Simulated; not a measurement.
# The AlP/InP superlattice along [001]: levels across the interface, part 2 of 4

Aim: core levels and layer-resolved states across the AlP/InP superlattice along [001]. Spin–orbit coupling is left out of the bands unless a step names it.

DFT, LDA, plane-wave PAW, scalar-relativistic; PAW set soft_1.

So far: Set-up; Relaxing the atoms.

### Step 3. Bands by layer

The main run: states along the in-plane path, weighed by the side they lie on, with the projected DOS and the planar potential.

Contents of input.yaml:

```yaml
crystal:
  lattice:
    - [4.1443528445, 0.0, 0.0]
    - [0.0, 4.1443528445, 0.0]
    - [0.0, 0.0, 21.4025983566]
  atoms:
    - { symbol: Al, position: [0.0, 0.0, -0.004841879] }
    - { symbol: P, position: [0.5, 0.0, 0.05251907] }
    - { symbol: Al, position: [0.5, 0.5, 0.1099823503] }
    - { symbol: P, position: [0.0, 0.5, 0.1675846228] }
    - { symbol: Al, position: [0.0, 0.0, 0.2251276967] }
    - { symbol: P, position: [0.5, 0.0, 0.2827412107] }
    - { symbol: Al, position: [0.5, 0.5, 0.340184783] }
    - { symbol: P, position: [0.0, 0.5, 0.3968270605] }
    - { symbol: In, position: [0.0, 0.0, 0.465074053] }
    - { symbol: P, position: [0.5, 0.0, 0.5327745247] }
    - { symbol: In, position: [0.5, 0.5, 0.6002012291] }
    - { symbol: P, position: [0.0, 0.5, 0.6677547825] }
    - { symbol: In, position: [0.0, 0.0, 0.7352695418] }
    - { symbol: P, position: [0.5, 0.0, 0.8027827461] }
    - { symbol: In, position: [0.5, 0.5, 0.8703798634] }
    - { symbol: P, position: [0.0, 0.5, 0.9385404713] }
kpoints:
  mp_grid: { grid: [6, 6, 2] }
scf:
  occupations: { method: fermi_dirac, width: 0.02 }
  n_extra_bands: 19
hamiltonian:
  xc: lda
  pseudopotentials: { kind: paw, paw: { folder: soft_1 }, xc_functional: pbe }
output:
  forces: true
  stress: true
  write_potential: true
  volumetric_format: []
  dos:
    projected: true
    de: 0.05
    e_range: [-30, 12]
    nscf_kmesh: { grid: [10, 10, 2] }
    method: { smearing: { sigma: 0.1, scheme: gaussian } }
  eigenstates:
    kpoints:
      - [0.5, 0.5, 0.0]
      - [0.46428571, 0.46428571, 0.0]
      - [0.42857143, 0.42857143, 0.0]
      - [0.39285714, 0.39285714, 0.0]
      - [0.35714286, 0.35714286, 0.0]
      - [0.32142857, 0.32142857, 0.0]
      # [... 26 more points ...]
      - [0.5, 0.4, 0.0]
      - [0.5, 0.45, 0.0]
    e_range: [-8.0, 6.0]
    unfold:
      supercell_matrix: [[1, 0, 0], [0, 1, 0], [0, 0, 1]]
      layers: { axis: 3, edges: [0.11264, 0.29018, 0.60273, 0.79018] }
```

Command:

```
$ dft run input.yaml --threads 4 --pin off --max-ram 11264MiB --backend cpu --events-out ev --progress --plain --runs-dir out
```

Numbers of over 12 decimals in the logs are rounded to 6 here.

What it wrote:

```text
[...]
Crystal: 16 atoms, lattice volume = 367.604 Å³
Basis set: ecut = 420 eV, 7143 PW (Γ)
Bands: 71, of which v1, the nominal top of the filled ones, is band 52 counted from 1 (51 counted from 0)
Symmetry: 4 space group operations
[...]
k-points: 32 of 72
[...]
SCF iter   1: F=—  HF=-29696.348247 eV  |F-HF|=—  |Δ(HF+E_count)|=         —  Δρ=3.73e-2  dr2=7.70e0  ethr=3.10e-3  ⟨swp⟩=8.8  Hψ=11766  notcnv=0  defer=69
[...]
SCF iter   8: F=-29693.912170 eV  HF=-29693.912170 eV  |F-HF|=1.00e-8  |Δ(HF+E_count)|=   1.14e-8  Δρ=1.88e-6  dr2=1.51e-8  ethr=9.62e-11  ⟨swp⟩=22.6  Hψ=20960  notcnv=0
SCF 1 converged in 8 iterations: F = -29693.912170 eV  dr2 = 1.51e-8
[...]
NSCF: frozen V_eff on 72 k-points
[...]
SCF converged after 8 iterations
Free energy (F): -29693.912170 eV
[...]
Internal energy: -29693.912170 eV  (E = F + TS)
E sigma→0 (E₀):  -29693.912170 eV
Fermi energy:    6.398662 eV
[...]
--- Forces (eV/Å), atoms counted from 1 ---
  atom   1  Al     0.00000000     0.00000000    -0.01659753
  atom   2  P      0.00000000     0.00000000     0.00013144
  atom   3  Al     0.00000000     0.00000000     0.01356089
  atom   4  P      0.00000000     0.00000000    -0.00540475
  atom   5  Al     0.00000000     0.00000000     0.00970465
  atom   6  P      0.00000000     0.00000000    -0.00584453
  atom   7  Al     0.00000000     0.00000000     0.00791592
  atom   8  P      0.00000000     0.00000000     0.00184506
  atom   9  In     0.00000000     0.00000000     0.00863813
  atom  10  P      0.00000000     0.00000000    -0.02912762
  atom  11  In     0.00000000     0.00000000     0.01172910
  atom  12  P      0.00000000     0.00000000    -0.00299983
  atom  13  In     0.00000000     0.00000000     0.00014650
  atom  14  P      0.00000000     0.00000000     0.00777560
  atom  15  In     0.00000000     0.00000000    -0.00933042
  atom  16  P      0.00000000     0.00000000     0.00786089
  max |Σ_I F_I| component: 3.52e-6 eV/Å
--- Stress (GPa, compression-positive) ---
       -3.941039       0.000000       0.000000
        0.000000      -3.920692       0.000000
        0.000000       0.000000       0.027813
  P = ⅓ Tr σ = -2.6113 GPa (-26.113 kbar)
--- Band table (eV; the first three rows and the last of 32) ---
  k-point 0: bands = [... 48 lower, 5.2680, 5.8618, 5.8638, 6.0042, 6.7971, 6.9431, 7.2177, 7.4730, ... 15 higher]
  k-point 1: bands = [... 48 lower, 5.4362, 5.6022, 5.8200, 5.8221, 6.8272, 6.9254, 7.3689, 7.5329, ... 15 higher]
  k-point 2: bands = [... 48 lower, 5.5297, 5.5839, 5.6190, 5.7650, 7.1769, 7.6673, 7.9141, 8.0447, ... 15 higher]
  k-point 31: bands = [... 48 lower, 3.7434, 3.7619, 3.7882, 3.7884, 7.8324, 7.8393, 7.9812, 8.0003, ... 15 higher]
```

Run time: 77 s. Hardware: 4 threads of Intel Xeon Platinum 8259CL at 2.50GHz (Skylake/Cascade Lake), shared host; peak memory 1.6 GiB.

Reading the cycles: dr2 is the Hartree energy of the density residual (eV), the measure of convergence; HF is the Harris–Foulkes estimate of the energy, which meets the free energy F at convergence.

Numbers from this step:

- gap on the k-mesh: 0.7929 eV
- zero of energy: valence-band maximum
- share of occupied states in no projected shell: 0.0039 of the occupied states in the window

A(k,E), total over k along the path and E. Zero: valence-band maximum.

Ten even steps from '_' (0.1 eV⁻¹) to '@' (11.4 eV⁻¹), each cell a mean:
```
....----::----**##++--::--========++++++==--------==**%%##====++--....
====----====++****####++++==--====--::::____........::======....::====
==----==++++++==****++++------------::............::--====----::::--==
==++++==----::....--====++======++++====------====++++====++**++**++==
..::::::::..________::====------========++++++----::::______..::::::..
::....________________::------==--::..........::::..______________..::
________________________..::--::....__________________________________
__________________________......______________________________________
__________________..::--====----====--::....__________________________
____________..::++++==::--========--====++++++++==--::..______________
________..--++++--::==++==--==------==++********++******++::..________
::::--++%%##++======--::==******++++==----====##@@%%**++++**##++::::::
##%%@@%%++----::::--++##++======++==------====--::--++**++++**%%@@%%##
@@%%**====------++++++======++====++++==--......::::::==**++====**%%@@
==--====------====++--------::----::::--::::..__________..--======--==
____..::::::====--..::::..______..::....::....________________....____
__________::--..::::........::......::::..::....::::....______________
______::==------::::::......__....::::::--::----::::----==--....______
==++####++==----::....................::--==========++++++##%%%%##++==
++++--::....________________________________....::::............--++++
______________________________________________________________________
______________________________________________________________________
```
Columns: k along the path (Å⁻¹) from 0 to 2.59; rows upwards: E (eV) from -7.31 to 4.25.

A(k,E), AlP middle over k along the path and E. Zero: valence-band maximum.

Ten even steps from '0' (0.01 eV⁻¹) to '9' (2.81 eV⁻¹), each cell a mean:
```
01222237753222333443544444566323310
33223346666544344212001112244310133
32223332443322222231111111344222123
23322111142222222332112334432343332
11211000004321112222344322100012211
11000000000332223222111111000000011
00000000000024442100000000000000000
00000000000001110000000000000000000
00000000011221111211000000000000000
00000002342123333222232222210000000
00001244223443333334444322244200000
22346633332234444332235798423564222
55663221123432224333354323653346665
65422212333345654554310111145322456
44322223454444344222110000001344344
00123344312210001211201000000001100
00000221221122222121011122110000000
00013323222100000123323322234311000
44554322100000000001133333344577544
44211000000000000000000111110001344
00000000000000000000000000000000000
00000000000000000000000000000000000
```
Columns: k along the path (Å⁻¹) from 0 to 2.59; rows upwards: E (eV) from -7.31 to 4.25.

A(k,E), InP middle over k along the path and E. Zero: valence-band maximum.

Ten even steps from '_' (0.02 eV⁻¹) to '@' (2.41 eV⁻¹), each cell a mean:
```
__..::::::--::::**==::::------====++**==::........::++**++--==++--..__
--==----====--==--****==--::::::----::______________..::--==....--==--
==----======++==++++****------------................::::------::::--==
==++++==--::::....::--==**++++++++==--==----::--------======**++**++==
....::......__________::----==----------------::....::______..::::....
....____________________..::::::..__________........______________....
____________________________..________________________________________
__________________________......______________________________________
__________________..::--============----::..__________________________
______________::======::::------------====++++++++==::________________
________..::====--::--==--::--::::::--==++++****++####++==::__________
....::--****==------::::==++++**++====------::::----==++++++++--......
**##%%##==--::::..--++##++======++==::::..::::::....::--++++**##%%##**
@@%%++====----==++====::..........----::::____..::::::::--++====**%%@@
::::------------::::..__..............::..::..____________....::::..::
__________..::::..__....__________..__..::__..________________________
__________::::......______......____....__::..........________________
______..--::::::........________........::..::--::::::::--::..________
--==++++==----::::::::............::::::--======++++++++++**####**==--
++==::::....________________________________....::..............::==++
______________________________________________________________________
______________________________________________________________________
```
Columns: k along the path (Å⁻¹) from 0 to 2.59; rows upwards: E (eV) from -7.31 to 4.25.

Peaks of A(k,E) at the labelled points: for each region the eleven nearest the zero at most, each over 6 % of that point's highest, and the highest may be left out; weight and spread sum the levels within three half widths or 0.3 eV, so near peaks share levels. Peaks of the spectral function, the first 40 of 84 rows:

```
point   weight on  E (eV)  A (1/eV)  weight near the peak  rms spread of levels (eV)
    M       total   -5.81      11.7                     8                      0.143
    M       total   -3.09     7.825                    12                      0.255
    M       total   -2.69     17.98                    10                      0.162
    M       total   -2.15     9.852                     4                      0.012
    M       total    1.55     4.655                     2                      0.002
    M       total    2.29     5.407                     2                      0.002
    M       total    2.77     9.443                     4                      0.006
    M       total    3.35       6.5                     4                      0.109
    M       total    3.49     6.304                     4                      0.109
    M  AlP middle   -5.59     1.767                 1.563                      0.182
    M  AlP middle   -3.31     1.939                 1.223                      0.116
    M  AlP middle   -3.13     1.886                 1.896                       0.27
    M  AlP middle   -2.69     2.159                 1.414                        0.2
    M  AlP middle   -2.15     2.325                 1.012                      0.011
    M  AlP middle    1.55     0.956                 0.421                      0.002
    M  AlP middle    2.31     0.712                 0.314                      0.198
    M  AlP middle    2.77     1.547                 0.663                      0.005
    M  AlP middle    3.53     1.393                 0.722                      0.091
    M  InP middle   -5.81     2.733                 1.375                      0.067
    M  InP middle   -2.69     4.429                 2.225                      0.116
    M  InP middle   -2.17     1.272                  0.44                      0.011
    M  InP middle    1.55     0.739                 0.308                      0.002
    M  InP middle    2.29     1.206                 0.463                      0.002
    M  InP middle    2.77     1.904                 0.801                      0.004
    M  InP middle    3.33     1.432                 0.763                      0.101
    Γ       total   -2.31     6.089                     4                      0.184
    Γ       total   -1.73     8.309                     6                       0.17
    Γ       total   -0.93     6.792                     4                      0.108
    Γ       total   -0.77     6.685                     4                      0.108
    Γ       total   -0.13     6.241                     3                      0.067
    Γ       total    0.89     4.528                     3                      0.174
    Γ       total    1.23       4.4                     5                      0.279
    Γ       total    1.47     5.679                     3                      0.126
    Γ       total    2.09     5.388                     4                       0.17
    Γ       total    2.35     5.732                     5                      0.238
    Γ       total    2.67     4.938                     4                      0.201
    Γ  AlP middle   -2.71     1.267                 1.811                      0.278
    Γ  AlP middle   -2.33     0.959                 0.608                      0.183
    Γ  AlP middle   -1.75     1.422                 1.087                      0.187
    Γ  AlP middle   -1.43     1.265                 1.087                      0.187
```

The DOS has structure finer than the step of the table below, so its rows give means over 0.5 eV, whole bins alone (the curve runs from -16.1 to 4.02 eV). Peaks (eV: height): total -13.98: 120, -5.58: 16.4; P 3p -5.58: 8.05, -1.78: 10.4, -1.28: 9.57, 2.82: 3.16; P 3s -14.28: 1.55, -9.68: 7.44, 2.72: 1.67; Al 3p -9.68: 1.95, -5.48: 0.657, -1.78: 1.88, 2.72: 2.22; In 5p -9.18: 1.68, -5.58: 0.745, -2.08: 1.85, 2.72: 2.31.

DOS against E, zero at the valence-band maximum; means over each step; 7 of 8 lines; values in states/eV/cell:

```
E (eV)   total    P 3p     P 3s    Al 3p   In 5p    In 5s    Al 3s
 -15.0       0       0        0        0       0        0        0
 -14.5    9.13  0.0411    0.352  0.00502  0.0636   0.0126  0.00189
 -14.0    70.5   0.468    0.395   0.0215  0.0780   0.0181  0.00557
 -13.5   0.334  4.8e-4   1.3e-5   2.0e-5  6.9e-5        0        0
 -13.0       0       0        0        0       0        0        0
 -12.5       0       0        0        0       0        0        0
 -12.0  0.0169  1.2e-4  0.00892   4.8e-4  3.2e-4  0.00177  0.00518
 -11.5    1.27  0.0236    0.647    0.100  0.0538    0.168    0.268
 -11.0    3.19  0.0982     1.59    0.395   0.255    0.382    0.420
 -10.5    5.26   0.174     2.74    0.784   0.493    0.470    0.483
 -10.0    9.56   0.233     5.51     1.55   0.891    0.600    0.539
  -9.5    9.90   0.151     6.10     1.22    1.41    0.459    0.185
  -9.0    2.81  0.0201     1.80    0.118   0.642   0.0539   0.0157
  -8.5       0       0   3.8e-5        0  1.6e-5        0        0
  -8.0       0       0        0        0       0        0        0
  -7.5       0       0        0        0       0        0        0
  -7.0       0       0        0        0       0        0        0
  -6.5  1.5e-4  8.8e-5        0        0       0   2.7e-5   3.8e-5
  -6.0    1.82   0.923   0.0287   0.0672  0.0735    0.487    0.223
  -5.5    12.8    6.36    0.423    0.582   0.542     2.99     1.77
  -5.0    7.07    3.60    0.515    0.422   0.281    0.926     1.26
  -4.5    3.56    1.83    0.411    0.213   0.148    0.446    0.467
  -4.0    2.71    1.45    0.328    0.252   0.118    0.286    0.246
  -3.5    6.65    3.95    0.286     1.28   0.605    0.240    0.223
  -3.0    10.1    6.17    0.296     1.51    1.42    0.264    0.280
  -2.5    11.3    7.32    0.258     1.52    1.62    0.254    0.226
  -2.0    13.3    9.19    0.188     1.71    1.73    0.182    0.166
  -1.5    12.1    8.78    0.151     1.18    1.54    0.140    0.104
  -1.0    9.50    7.35   0.0814    0.689    1.10   0.0638   0.0588
  -0.5    4.44    3.65   0.0297    0.205   0.431   0.0182   0.0162
   0.0   0.702   0.611  0.00260   0.0135  0.0554  0.00112   9.6e-4
   0.5  0.0137  7.4e-4  0.00175  0.00750  2.7e-4   6.1e-4  0.00174
   1.0   0.394  0.0479   0.0402    0.168  0.0112   0.0123   0.0751
   1.5    1.88   0.256    0.281    0.545   0.170    0.153    0.295
   2.0    6.22   0.948     1.04     1.34   0.939    0.694    0.655
   2.5    11.3    2.24     1.55     1.90    1.85     1.52    0.949
   3.0    11.2    2.57     1.24     1.74    1.64     1.40     1.01
   3.5    7.84    1.81    0.683     1.45    1.16    0.618    0.765
```

Sums over each group's atoms; a table of it gives point samples, which can step over narrow peaks. The DOS of the group by E, zero at the valence-band maximum; 7 of 16 lines; values in states/eV:

```
E (eV)  other atoms: P 3p  other atoms: P 3s  other atoms: Al 3p  other atoms: In 5p  AlP middle: P 3p  InP middle: P 3p  other atoms: In 5s
   -15                  0                  0                   0                   0                 0                 0                   0
   -14              0.533              0.148              0.0213              0.0367            6.7e-6             0.190             0.00798
   -13                  0                  0                   0                   0                 0                 0                   0
   -12             1.6e-5            0.00139              5.5e-5              4.7e-5            2.1e-6            1.4e-6              3.2e-4
   -11             0.0778               1.24               0.308               0.203            0.0162           0.00980               0.295
   -10              0.180               4.09                1.14               0.664            0.0277            0.0279               0.459
    -9            0.00886              0.991              0.0662               0.366            4.6e-4           0.00165              0.0221
    -8                  0                  0                   0                   0                 0                 0                   0
    -7                  0                  0                   0                   0                 0                 0                   0
    -6              0.368            0.00892              0.0238              0.0226            0.0652            0.0526               0.185
    -5               2.78              0.399               0.303               0.218             0.607             0.269               0.753
    -4              0.997              0.249               0.141              0.0819             0.191             0.150               0.210
    -3               4.77              0.263                1.13                1.11             0.784             0.761               0.229
    -2               6.95              0.138                1.29                1.35              1.26              1.14               0.134
    -1               5.46             0.0644               0.472               0.825             0.797             0.956              0.0492
     0              0.272            0.00125             0.00478              0.0229            0.0307            0.0649              6.1e-4
     1             0.0363             0.0297               0.131              0.0105            0.0160            4.4e-4             0.00979
     2              0.707              0.753               0.994               0.670            0.0991             0.107               0.496
     3               1.83              0.918                1.20                1.25             0.251             0.461                1.05
```

[end of part 2 of 4]

[Logs are printed without paths, hosts, clocks, repeated set-up lines and the standing remarks that a program may print on its own settings, such as how far it seeks lower states.]

[Hosts, paths, dates, database ids (printed as entryN), source tags and the programs' standing remarks are cut or masked in the printed files.]

[Maps of the electrostatic potential energy from the program leave out the sawtooth potential of an applied field or a dipole correction, so their vacuum need not be flat; work functions include it.]
